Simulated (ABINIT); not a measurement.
# A GW run on PbI2 (P-3m1) in ABINIT, with inputs changed

What do changed inputs do to GW on PbI2 (P-3m1)?

Program: ABINIT 10.8.3. Level of theory: PBE and many-body steps on it, plane waves. Results are calculated unless marked as measured.

Report form: the programs' logs are mostly left out.

### Step 1. The starting structure

It takes space group P-3m1 (No. 164, trigonal). The conventional cell has a = 4.555 Å, b = 4.555 Å, c = 6.977 Å, α = 90.00°, β = 90.00°, γ = 120.00°. Nearest to Pb lie 6 I at 3.21 Å. I has 3 Pb at 3.21 Å nearest. Farther neighbours and most contacts between anions are not listed.

The cell and positions come from the Crystallography Open Database and are kept as given unless a step says otherwise. Spin-orbit coupling is left out unless a step names it.

### Step 2. Screening, 3×3×2 mesh, 281 bands, screening to 152.4 eV

This step: ABINIT 10.8.3; RPA screening on PBE, plane waves, norm-conserving pseudopotentials.

The RPA dielectric matrix is built and inverted for each q.

Input file run.abi:

```
acell 3*1.0 Angstrom
rprim 
  4.554999999978 0.000000000005 0.000000000000
  -2.277499999993 3.944745714217 0.000000000000
  0.000000000000 0.000000000000 6.977000000000
ntypat 2
znucl 82 53
natom 3
typat 1 2 2
xred 
  0.000000000000 0.000000000000 0.000000000000
  0.333333333333 0.666666666667 0.265000000000
  0.666666666667 0.333333333333 0.735000000000
pp_dirpath "pseudos"
pseudos "Pb.upf, I.upf"
ecut 31
ngkpt 3 3 2
nshiftk 1
shiftk 0 0 0
kptopt 1
chksymbreak 0
istwfk *1
occopt 1
irdwfk 1
optdriver 3
nband 281
ecuteps 5.6
inclvkb 2
awtr 1
symchi 1
indata_prefix "in"
outdata_prefix "out"
tmpdata_prefix "tmp"
```

The run is started by

```sh
$ OMP_NUM_THREADS=1 mpirun -n 8 abinit run.abi > log
```

Wall time 75 s (8 MPI ranks of Intel Xeon Platinum 8259CL at 2.50GHz (Skylake/Cascade Lake), shared host); peak memory 2.4 GiB.

Numbers from this step:

```
ε∞ with local fields, on this mesh, along the program's q direction : 6.139
the same without local fields                                       : 7.681
plasma frequency                                                    : 17.55 eV
plane waves in the screening matrix                                 : 537
```

Local fields lower ε∞ by 20 %. On a Γ-centred mesh this coarse the value itself is usually too large, while a short band sum pulls it down.

### Step 3. Base

The self-energy is evaluated for the states that the input lists, and the levels follow from it, in one-shot runs by the linearised quasiparticle equation.

This step: G0W0 on PBE, plane waves, norm-conserving pseudopotentials.

Edit run.abi of step 2 so:

```diff
@@ -24,8 +24,17 @@
 irdwfk 1
-optdriver 3
+optdriver 4
 nband 281
+gwcalctyp 0
+ecutsigx 31
+symsigma 1
+nkptgw 2
+kptgw 
+  0.0000000000 0.0000000000 0.5000000000
+  0.0000000000 0.0000000000 0.0000000000
+bdgw 
+  12 17
+  12 17
 ecuteps 5.6
-inclvkb 2
-awtr 1
-symchi 1
+irdscr 1
+ppmodel 1
 indata_prefix "in"
```

The job ended after 46 s (8 MPI ranks; peak memory 2.7 GiB; 6 min of CPU time).

Numbers from this step:

- G0W0 gap on the points computed: 2.914 eV
- starting gap on the mesh: 2.221 eV
- k of the valence top: 0, 0, 0.5
- k of the conduction bottom: 0, 0, 0.5
- Z at the valence top: 0.786
- Z at the conduction bottom: 0.808
- least direct G0W0 gap on the computed points: 2.914 eV

The gap on the mesh goes from 2.22 eV to 2.91 eV, a correction of +0.69 eV.

### Step 4. Coulomb singularity

Edit run.abi of step 3 so:

```diff
@@ -39,2 +39,3 @@
 ppmodel 1
+gw_icutcoul 0
 indata_prefix "in"
```

Wall time 46 s (8 MPI ranks); peak memory 2.7 GiB; 6 min of CPU time.

This step gave:

```
G0W0 gap on the points computed              : 2.847 eV
starting gap on the mesh                     : 2.221 eV
k of the valence top                         : 0, 0, 0.5
k of the conduction bottom                   : 0, 0, 0.5
Z at the valence top                         : 0.788
Z at the conduction bottom                   : 0.807
least direct G0W0 gap on the computed points : 2.847 eV
```

Against G0W0 in ABINIT (3×3×2 mesh, 281 bands, screening to 152.4 eV, Godby-Needs plasmon pole), the gap moves by −0.067 eV.

### Step 5. Side by side

Times are wall times on 8 MPI ranks of Intel Xeon Platinum 8259CL at 2.50GHz (Skylake/Cascade Lake), shared host, good to a factor of about two. A run's time includes the screening step that it read.

```csv
run,mesh,bands,screening cutoff (eV),DFT gap (eV),gap on the mesh (eV),direct (eV),ε∞ used,time
base,3×3×2,281,152.4,2.221,2.914,2.914,6.14,2 min
Coulomb singularity,3×3×2,281,152.4,2.221,2.847,2.847,6.14,2 min
```

### Step 6. Results

| Property | Result |
| --- | --- |
| base | 2.914 eV |
| Coulomb singularity | 2.847 eV |
| known limits | not at the basis limit; exchange with frozen shells missing; no spin-orbit coupling; coarse k mesh |

In words: Coulomb singularity: −0.067 eV against base (keys changed: gw_icutcoul). Bands and cutoff are finite, so the gap is not at the basis limit. The miss can reach some tenths of an eV and take either sign; the mesh is an error of its own. In the G0W0 runs levels were corrected at 2 k points alone, so a gap called «on the mesh» is the least over those, and an edge elsewhere would be missed. The 3×3×2 mesh is coarse for this cell, which bears on the long-range parts of exchange and screening. Where an edge is built on 6p states of lead, bismuth or thallium, scalar-relativistic gaps usually stand too wide, by a few tenths to over one eV. The norm-conserving file of at least one element keeps a d shell over frozen s and p shells of the same row. Exchange with those shells is missing from the self-energy, an error of 0.3 to 0.9 eV in cases checked, whose sign depends on which edge lies on those atoms. The many-body steps are scalar-relativistic: spin-orbit coupling is not in them.

[Paths, hosts, dates, memory and timing lines, banners, echoed tables and standing remarks are left out of the program output.]

[Logs are printed without paths, hosts, clocks, repeated set-up lines and the standing remarks that a program may print on its own settings, such as how far it seeks lower states.]

[Runs of the session that timed out or met a known fault of the program may be left out.]

[Hosts, paths, dates, database ids (printed as entryN), source tags and the programs' standing remarks are cut or masked in the printed files.]

[G0W0 gaps are taken among the corrected bands and points alone; a level outside them can change the order at an edge.]

[Where the unnamed code stands beside ABINIT at settings called matched, ABINIT's density can come from a denser mesh and the files from another edition; pairs whose starting gaps differed by over 0.03 eV were left out, so agreement reads better than it is.]
